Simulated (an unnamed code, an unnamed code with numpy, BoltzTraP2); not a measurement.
# ZnCdTe2: band edges, effective masses and transport, part 2 of 2

Wanted: the gap, valleys, effective masses and constant-relaxation-time transport of ZnCdTe2.

unnamed code; DFT PBEsol, scalar-relativistic, plane waves, PAW.

So far, gap on the ground-state mesh (eV): step 2 (a first look on a coarse mesh) 0.554; step 3 (relaxing cell and atoms, k-mesh 9×9×9, smearing width 0.02 eV) 0.713; step 6 (k-mesh 9×9×9, smearing width 0.01 eV, other band count) 0.713.

### Step 7. Boltzmann transport at constant relaxation time

Boltzmann transport with one relaxation time: doping only moves the chemical potential, and τ drops out of the Seebeck and Hall coefficients.

This step: DFT PBEsol, scalar-relativistic, plane waves, PAW (unnamed code with numpy post-processing).

This step gave:

| Item | Value |
| --- | --- |
| hole density-of-states mass at 300 K | 1.12 m_e, all valleys |
| electron density-of-states mass at 300 K | 0.0763 m_e, all valleys; rough where light |
| gap used | 0.7134 eV |

Rigid bands, constant relaxation time; rows that the mesh does not resolve are left out; y agrees with x. Transport, by row, the first 40 of 46 rows:

```csv
T (K),"doping (cm^-3, + holes)",mu - E_VBM (eV),S x (uV/K),S z (uV/K),sigma/tau x (1/(Ω m s)),sigma/tau z (1/(Ω m s)),kappa_e/tau x (W/(m K s)),kappa_e/tau z (W/(m K s)),S² sigma/tau x (W/(m K² s)),S² sigma/tau z (W/(m K² s)),"R_H, B along z (cm³/C)",Lorenz number (1e-8 V²/K²),conductivity mass (m_e),minority/majority carriers,mean S with tau ~ 1/DOS (uV/K)
300,-1.00e21,1.793,-25.8,-40.1,9.12e19,6.01e19,6.69e14,4.37e14,6.06e10,9.66e10,-0.00471,2.44,0.349,2.30e-32,-2.1
300,-3.00e20,1.546,-25.7,-20.5,3.54e19,1.31e19,2.67e14,1.14e14,2.35e10,5.50e9,-0.0205,2.58,0.302,1.10e-27,11.4
300,-1.00e20,1.285,-22.3,-13.3,1.54e19,9.07e18,1.14e14,6.54e13,7.65e9,1.60e9,-0.0616,2.45,0.212,7.70e-23,5.6
300,-3.00e19,1.045,-33.5,-28.9,6.52e18,4.70e18,4.71e13,3.35e13,7.33e9,3.91e9,-0.208,2.4,0.143,2.80e-18,-4.7
300,-1.00e19,0.8981,-56.6,-53.1,2.75e18,2.14e18,1.91e13,1.47e13,8.82e9,6.05e9,-0.627,2.31,0.111,2.40e-15,-18.1
300,-3.00e18,0.7996,-106,-102.7,9.72e17,7.92e17,6.21e12,4.95e12,1.09e10,8.36e9,-2.09,2.12,0.0927,3.70e-13,-61.1
300,-1.00e17,0.672,-360,-356.5,3.62e16,3.03e16,1.99e11,1.64e11,4.69e9,3.85e9,-62.8,1.83,0.0823,1.50e-9,-303.8
300,1.00e17,0.1471,716.2,722,7.25e15,2.29e15,3.82e10,1.47e10,3.72e9,1.19e9,74.7,1.81,0.504,1.60e-9,662
300,1.00e18,0.0873,517.9,523.8,7.25e16,2.29e16,3.82e11,1.48e11,1.94e10,6.27e9,7.45,1.81,0.504,1.60e-11,464
300,3.00e18,0.0584,423.7,429.8,2.17e17,6.86e16,1.15e12,4.44e11,3.90e10,1.27e10,2.47,1.81,0.504,1.70e-12,370.3
300,1.00e19,0.0254,321.3,328.3,7.25e17,2.28e17,3.85e12,1.50e12,7.48e10,2.46e10,0.726,1.82,0.504,1.50e-13,269.7
300,3.00e19,-0.0082,230.2,239.8,2.17e18,6.83e17,1.17e13,4.62e12,1.15e11,3.93e10,0.231,1.86,0.504,1.30e-14,182.4
300,1.00e20,-0.0562,138,156.6,7.06e18,2.26e18,4.10e13,1.66e13,1.34e11,5.56e10,0.0621,2.01,0.516,6.20e-16,95.4
300,3.00e20,-0.1245,76.8,109,1.86e19,7.13e18,1.26e14,5.46e13,1.09e11,8.47e10,0.0177,2.3,0.573,1.50e-17,36.4
300,1.00e21,-0.2462,48.5,59.6,4.98e19,2.92e19,3.54e14,1.96e14,1.17e11,1.04e11,0.00467,2.34,0.656,4.00e-20,26.1
600,-1.00e21,1.781,-49.8,-74.3,8.98e19,5.93e19,1.30e15,8.16e14,2.23e11,3.27e11,-0.00473,2.38,0.354,1.10e-16,-3
600,-3.00e20,1.527,-53.9,-59.8,3.50e19,1.45e19,5.65e14,3.06e14,1.02e11,5.20e10,-0.0203,2.83,0.3,4.80e-14,23.3
600,-1.00e20,1.272,-47.4,-28.9,1.52e19,8.81e18,2.34e14,1.27e14,3.43e10,7.38e9,-0.0623,2.52,0.215,2.00e-11,9.6
600,-3.00e19,1.032,-67.4,-57.7,6.32e18,4.49e18,8.85e13,5.95e13,2.87e10,1.50e10,-0.211,2.3,0.148,7.00e-9,-12.4
600,-1.00e19,0.8798,-110,-102.7,2.60e18,1.99e18,3.36e13,2.45e13,3.14e10,2.10e10,-0.637,2.13,0.118,4.00e-7,-48.6
600,-3.00e18,0.7689,-182.8,-176.4,8.82e17,7.01e17,1.05e13,7.90e12,2.95e10,2.18e10,-2.13,1.96,0.103,1.10e-5,-119.1
600,-1.00e18,0.6952,-265.9,-259.9,3.08e17,2.48e17,3.53e12,2.68e12,2.18e10,1.67e10,-6.38,1.88,0.0978,1.40e-4,-201
600,-1.00e17,0.5688,-452,-448.8,3.22e16,2.60e16,5.23e11,3.38e11,6.57e9,5.24e9,-62.4,2.55,0.0951,0.016,-391.4
600,1.00e17,0.3551,687.8,601.1,7.07e15,2.88e15,8.42e11,6.31e11,3.34e9,1.04e9,31.4,22.7,0.505,0.016,-527.7
600,1.00e18,0.2367,609.7,644.2,6.44e16,2.42e16,7.91e11,4.15e11,2.39e10,1.01e10,6.2,2.17,0.552,1.70e-4,468.8
600,3.00e18,0.1796,516.4,552.5,1.93e17,7.27e16,2.15e12,1.06e12,5.15e10,2.22e10,2.08,1.94,0.553,1.90e-5,447.8
600,1.00e19,0.1162,413.4,449.9,6.41e17,2.42e17,7.08e12,3.45e12,1.10e11,4.91e10,0.619,1.93,0.554,1.60e-6,353.7
600,3.00e19,0.0563,320.6,357.8,1.91e18,7.30e17,2.13e13,1.04e13,1.96e11,9.35e10,0.203,1.94,0.558,1.70e-7,262.2
600,1.00e20,-0.0165,223.5,262.2,6.18e18,2.47e18,7.17e13,3.47e13,3.09e11,1.70e11,0.0583,2,0.57,1.30e-8,166.2
600,3.00e20,-0.1001,147.3,184.5,1.71e19,7.76e18,2.14e14,1.04e14,3.71e11,2.64e11,0.0178,2.11,0.604,8.30e-10,92.7
600,1.00e21,-0.2343,87.6,105.5,4.88e19,2.85e19,6.34e14,3.57e14,3.75e11,3.17e11,0.00485,2.15,0.67,1.90e-11,51.4
900,-3.00e20,1.498,-80.8,-96.1,3.42e19,1.59e19,8.66e14,5.38e14,2.23e11,1.47e11,-0.0201,2.99,0.301,2.70e-9,28.2
900,-1.00e20,1.249,-76.7,-54.4,1.49e19,8.50e18,3.68e14,2.10e14,8.79e10,2.51e10,-0.0633,2.74,0.22,2.00e-7,9.4
900,-3.00e19,1.008,-103,-87.1,6.02e18,4.17e18,1.28e14,7.96e13,6.39e10,3.17e10,-0.215,2.31,0.156,1.50e-5,-26.7
900,-1.00e19,0.8479,-157.2,-145.1,2.40e18,1.79e18,4.65e13,3.09e13,5.92e10,3.76e10,-0.65,2.09,0.128,3.60e-4,-80.9
900,-3.00e18,0.7192,-238.4,-228.4,7.96e17,6.12e17,1.59e13,1.06e13,4.52e10,3.19e10,-2.15,2.14,0.116,0.0063,-164.2
900,-1.00e18,0.6266,-308.2,-304,2.93e17,2.26e17,1.00e13,5.86e12,2.78e10,2.09e10,-5.98,3.54,-,0.059,-247.4
900,-1.00e17,0.529,-270.6,-317.8,1.01e17,7.46e16,1.67e13,8.64e12,7.39e9,7.53e9,-15.2,16.9,-,0.69,-347
900,1.00e17,0.4997,-172,-259.2,7.95e16,5.60e16,2.05e13,1.09e13,2.35e9,3.76e9,-16.5,26.8,-,0.69,-376.8
900,1.00e18,0.4066,380.3,273,7.97e16,4.22e16,2.06e13,1.42e13,1.15e10,3.14e9,-2.14,30.6,-,0.063,-434.4
```

Mean of the diagonal. The Seebeck coefficient by p-type doping:

```csv
p-type doping (cm^-3),300 K (μV/K),600 K (μV/K),900 K (μV/K)
1.0e17,718,659,-201
1.0e18,520,621,344
3.0e18,426,528,535
1.0e19,324,426,483
3.0e19,233,333,394
1.0e20,144,236,294
3.0e20,87.5,160,209
1.0e21,52.2,93.6,128
```

The density of states by energy, zero at the valence-band maximum; read off at these points:

```csv
energy (eV),density of states (states/eV/cell)
-1.50,3.63
-1.40,3.50
-1.30,3.79
-1.24,3.79
-1.20,3.72
-1.10,3.63
-1.00,3.66
-0.90,3.09
-0.80,2.33
-0.70,1.87
-0.60,1.63
-0.50,1.44
-0.40,1.30
-0.30,1.17
-0.20,0.799
-0.10,0.373
0.00,0.024
0.10,0
0.20,0
0.30,0
0.40,0
0.50,0
0.60,0
0.70,0
0.80,0.006
0.90,0.012
1.00,0.021
1.10,0.026
1.20,0.0410
1.30,0.051
1.40,0.0810
1.50,0.135
1.60,0.224
1.70,0.398
1.80,0.581
1.90,0.802
2.00,0.902
2.10,1.10
2.20,1.26
```

The hot, lightly doped rows show conduction by both carriers. Its onset is set by the gap, which a semilocal level does not get right.

Settings: bands on 18×18×18 points, 3245 star functions (5 a point), sums on 120×120×120; no shift of the gap.

The thermal density-of-states mass of electrons, 0.076 mₑ, agrees with 0.068 mₑ from the curvature and the valley count.

### Step 8. The same bands in BoltzTraP2

A public code on the same bands checks the own sums.

This step: DFT PBEsol, scalar-relativistic, plane waves, PAW; rigid bands, constant relaxation time (BoltzTraP2 26.3.1).

Run with:

```sh
$ btp2 -vv -n 2 interpolate -m 3 -e -0.1 -E 0.1 boltztrap.boltztrap
$ btp2 -vv -n 2 integrate interpolation.bt2 300:801:250
```

Elapsed: 7.7 s, on 2 threads of Intel Xeon Platinum 8375C at 2.90GHz (Ice Lake), shared host; peak memory 1.5 GiB; 8.9 s of CPU time.

Resolved: 1.6 or more steps of the interpolation mesh to the thermal or Fermi wavevector, and some 400 points in the thermal shell; interpolated between the rows of .condtens and .halltens to the stated doping; y agrees with x. Transport, by row:

```csv
T (K),"doping (cm^-3, + holes)",mu - E_VBM (eV),S x (uV/K),S z (uV/K),sigma/tau x (1/(Ω m s)),sigma/tau z (1/(Ω m s)),kappa_e/tau x (W/(m K s)),kappa_e/tau z (W/(m K s)),"R_H xyz, B along z (cm³/C)",resolved by the mesh
300,-1.00e21,1.793,-31.3,-39.8,8.99e19,6.03e19,6.80e14,4.36e14,-0.00474,yes
300,-3.00e20,1.547,-34.7,-20.7,3.46e19,1.30e19,2.69e14,1.15e14,-0.021,yes
300,-1.00e20,1.284,-10.3,-11.1,1.65e19,9.15e18,1.08e14,6.54e13,-0.058,no
300,-3.00e19,1.048,-62.6,-32.3,6.42e18,4.58e18,4.41e13,3.44e13,-0.207,no
300,-1.00e19,0.8985,-70.3,-53,2.99e18,2.12e18,1.67e13,1.51e13,-0.572,no
300,-1.00e18,0.7482,-188.5,-177.5,3.98e17,3.01e17,1.34e12,1.82e12,-5.41,no
300,1.00e18,0.0873,522.5,520.5,7.30e16,2.35e16,3.46e11,1.53e11,7,yes
300,1.00e19,0.0254,323.3,326,7.38e17,2.34e17,3.57e12,1.54e12,0.691,yes
300,3.00e19,-0.0081,228.5,238.9,2.23e18,6.92e17,1.14e13,4.69e12,0.224,yes
300,1.00e20,-0.0559,134.4,156.3,7.07e18,2.28e18,4.23e13,1.67e13,0.0621,no
300,3.00e20,-0.1244,77.9,109.7,1.85e19,7.18e18,1.25e14,5.49e13,0.0177,yes
300,1.00e21,-0.2461,48.6,58.9,5.00e19,2.92e19,3.54e14,1.98e14,0.0047,yes
550,-1.00e21,1.783,-46.5,-69.2,8.99e19,5.95e19,1.20e15,7.60e14,-0.00472,yes
550,-3.00e20,1.531,-50.9,-54.3,3.48e19,1.42e19,5.17e14,2.70e14,-0.0205,yes
550,-1.00e20,1.275,-41.5,-24.9,1.55e19,8.93e18,2.09e14,1.16e14,-0.0612,yes
550,-3.00e19,1.035,-66.5,-54.2,6.29e18,4.48e18,8.19e13,5.64e13,-0.211,no
550,-1.00e19,0.8832,-102.4,-92,2.67e18,2.02e18,3.01e13,2.35e13,-0.625,no
550,-1.00e18,0.7064,-255.8,-249,3.23e17,2.61e17,3.08e12,2.50e12,-6.17,no
550,1.00e18,0.2099,597.2,630,6.62e16,2.41e16,6.73e11,3.34e11,6.25,yes
550,1.00e19,0.0992,399.9,433.9,6.60e17,2.41e17,6.59e12,3.19e12,0.622,yes
550,3.00e19,0.0438,307,342.4,1.96e18,7.26e17,2.00e13,9.60e12,0.205,yes
550,1.00e20,-0.0245,210.5,248.6,6.32e18,2.45e18,6.79e13,3.22e13,0.0588,yes
550,3.00e20,-0.105,137.2,174.2,1.73e19,7.72e18,2.02e14,9.67e13,0.0178,yes
550,1.00e21,-0.2368,81.6,98.1,4.92e19,2.86e19,5.94e14,3.33e14,0.00482,yes
800,-1.00e21,1.77,-64,-91.4,8.83e19,5.84e19,1.69e15,1.04e15,-0.00474,yes
800,-3.00e20,1.509,-72.4,-85.4,3.44e19,1.54e19,7.73e14,4.63e14,-0.0202,yes
800,-1.00e20,1.258,-66.5,-43.8,1.51e19,8.65e18,3.20e14,1.78e14,-0.0626,yes
800,-3.00e19,1.018,-91.6,-78,6.10e18,4.26e18,1.15e14,7.33e13,-0.214,no
800,-1.00e19,0.8598,-141.1,-129.7,2.48e18,1.86e18,4.18e13,2.92e13,-0.644,no
800,-1.00e18,0.6498,-305.2,-296.4,2.91e17,2.30e17,5.45e12,3.65e12,-6.27,no
800,1.00e18,0.3504,565.6,535.1,6.46e16,2.93e16,6.49e12,4.89e12,3.13,yes
800,1.00e19,0.1915,455.4,494.3,5.94e17,2.56e17,9.38e12,4.97e12,0.581,yes
800,3.00e19,0.1134,363,402.6,1.77e18,7.69e17,2.65e13,1.35e13,0.193,yes
800,1.00e20,0.022,264.2,303.2,5.75e18,2.59e18,8.76e13,4.46e13,0.0565,yes
800,3.00e20,-0.0756,182.7,217.5,1.63e19,8.02e18,2.57e14,1.33e14,0.0178,yes
800,1.00e21,-0.222,110.1,130.2,4.78e19,2.83e19,7.79e14,4.60e14,0.00495,yes
```

Where its mesh resolves the carriers it lies within 7 µV/K of the own sums, in the mean over directions.

### Step 9. Summary of results

| Item | Value |
| --- | --- |
| gap | 0.713 eV, direct |
| valence-band maximum | Γ |
| conduction-band minimum | Γ |
| electron masses (mₑ) | 0.064, 0.064, 0.0781 |
| hole masses along [100], from the top branch down (mₑ) | 0.693, 0.06 |
| hole masses along [001], from the top branch down (mₑ) | 1.14, 1.14 |
| Seebeck coefficient at 300 K, n-type 1e19 cm⁻³ (x, y, z) | -57, -57, -53 µV/K |
| Seebeck coefficient at 300 K, p-type 1e19 cm⁻³ (x, y, z) | 321, 321, 328 µV/K |

**Reading.** ZnCdTe2 has a direct gap of 0.71 eV at this level, from Γ to Γ, with conductivity masses of 0.068 mₑ (from the curvature) for electrons and 0.50 mₑ (thermal average) for holes. It turns non-parabolic quickly (1.4 per eV), so the mass rises with filling. The valence top is 2-fold degenerate, so holes have several branches whose masses depend on direction. At 1e20 cm⁻³ and 300 K the power factor over τ is larger for holes, by a factor of 19; equal relaxation times are assumed, which favours heavy bands. At low doping and high temperature, carriers excited across this gap cut the Seebeck coefficient and raise the Lorenz number. BoltzTraP2 and the finer own interpolation differ by 1 µV/K in the median over 7 shared points, 6 at most. Between 1e17 and 1e18 cm⁻³ the Seebeck coefficient of holes falls by 198 µV/K, the (k/e) ln 10 = 198 µV/K a decade of a non-degenerate gas. The Lorenz number goes from 1.81 there (1.86 for one parabolic band at constant τ) to 2.34 at 1e21 cm⁻³, near the degenerate limit of 2.44, in 1e-8 V²/K². Semilocal functionals usually give gaps that are too small, and light masses that are too light along with them. Spin–orbit coupling is left out, which can shift and split bands of the heavier elements.

[Launcher and loader lines and one remark on files are left out of these logs.]

[Logs are printed without paths, hosts, clocks, repeated set-up lines and the standing remarks that a program may print on its own settings, such as how far it seeks lower states.]

[Hosts, paths, dates, database ids (printed as entryN), source tags and the programs' standing remarks are cut or masked in the printed files.]
